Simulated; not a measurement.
## KCdF3, mode at q = (-0.5, -0.5, -0.5) of 97.6i cm⁻¹, pattern of space group no. 140: energy from the parent against largest atomic shift, fitted and tested on a withheld row

System: KCdF3, mode at q = (-0.5, -0.5, -0.5) of 97.6i cm⁻¹, pattern of space group no. 140, 2 K, 2 Cd and 6 F in the cell. Cell as run: a = 6.202, b = 6.202, c = 6.202 Å, angles 90.0, 60.0, 60.0°, 10 atoms. From the study “What KCdF3 (Pm-3m) distorts into”.

Method: DFT PBEsol, scalar-relativistic, plane waves, PAW; PAW set soft_1. Settings shared by all rows: cutoff 420 eV. Of the 4 patterns followed to their end from this parent, this one ends 2.14 meV/atom above the lowest, Imma. Another end point lies within 1 meV/atom; how such a difference moves with mesh and cutoff was not tested. Each path keeps the symmetry of its pattern, so a lower phase may lie along a pattern not tried.

The table, with one value held back:

| largest atomic shift (Å) | energy from the parent (meV/atom) |
| --- | --- |
| 0 | 0.00 |
| 0.04 | -0.21 |
| 0.08 | -0.84 |
| 0.14 | ? |
| 0.22 | -5.76 |
| 0.32 | -10.63 |
| 0.45 | -15.58 |
| 0.6 | -13.53 |

What energy from the parent should the row at largest atomic shift = 0.14 Å hold? Fit a suitable law to the other rows.

**Law.** Measured from the parent, where it is zero, the energy is expanded in even powers of the amplitude, as for a mode whose two signs are alike. In symbols, E = c2 u² + c4 u⁴ + c6 u⁶, with energy from the parent in meV/atom.

**Fit.** Least squares on 6 rows gives c2 = -132.869, c4 = 291.051 and c6 = -73.2507.

```
largest atomic shift (Å)  computed      fit  computed − fit
                    0.04     -0.21   -0.212           0.002
                    0.08     -0.84   -0.838          -0.002
                    0.22     -5.76   -5.757          -0.003
                    0.32    -10.63  -10.633           0.003
                    0.45    -15.58  -15.579          -0.001
                     0.6    -13.53  -13.530           0.000
```

The quadratic term is negative, so the parent is unstable along this mode; the fit's minimum lies at u = 0.502 Å, 16.2 meV/atom down.

**Prediction.** At largest atomic shift = 0.14 Å the law predicts -2.493 meV/atom. The computed value is -2.50 meV/atom, within one unit of its last digit of the prediction. The row lies between fitted rows, so this is an interpolation. The miss is of the size of the rounding of the printed values.

Wall times in the study that this comes from, which may hold more runs than are used here (PBEsol, KCdF3, cutoff 420 eV), all on 4 threads of Arm Neoverse V1, shared host:

| run | atoms | k-mesh | q-mesh | runs | wall time |
| --- | --- | --- | --- | --- | --- |
| SCF | 5 | 4×4×4 | – | 1 | 1.3 s |
| cell relaxation | 5 | 6×6×6 | – | 1 | 2.8 s |
| cell relaxation | 5 | 8×8×8 | – | 1 | 4.5 s |
| DFPT phonons and Raman tensors | 5 | 8×8×8 | – | 1 | 3.2 min |
| DFPT phonons | 5 | 8×8×8 | 4×4×4 | 3 | 14 to 15 min each |
| SCF | 5 | 8×8×8 | – | 2 | 1.6 s each |
| SCF | 10 | 6×6×6 | – | 8 | 3 to 5.9 s each |

[Logs are printed without paths, hosts, clocks, repeated set-up lines and the standing remarks that a program may print on its own settings, such as how far it seeks lower states.]

[Hosts, paths, dates, database ids (printed as entryN), source tags and the programs' standing remarks are cut or masked in the printed files.]
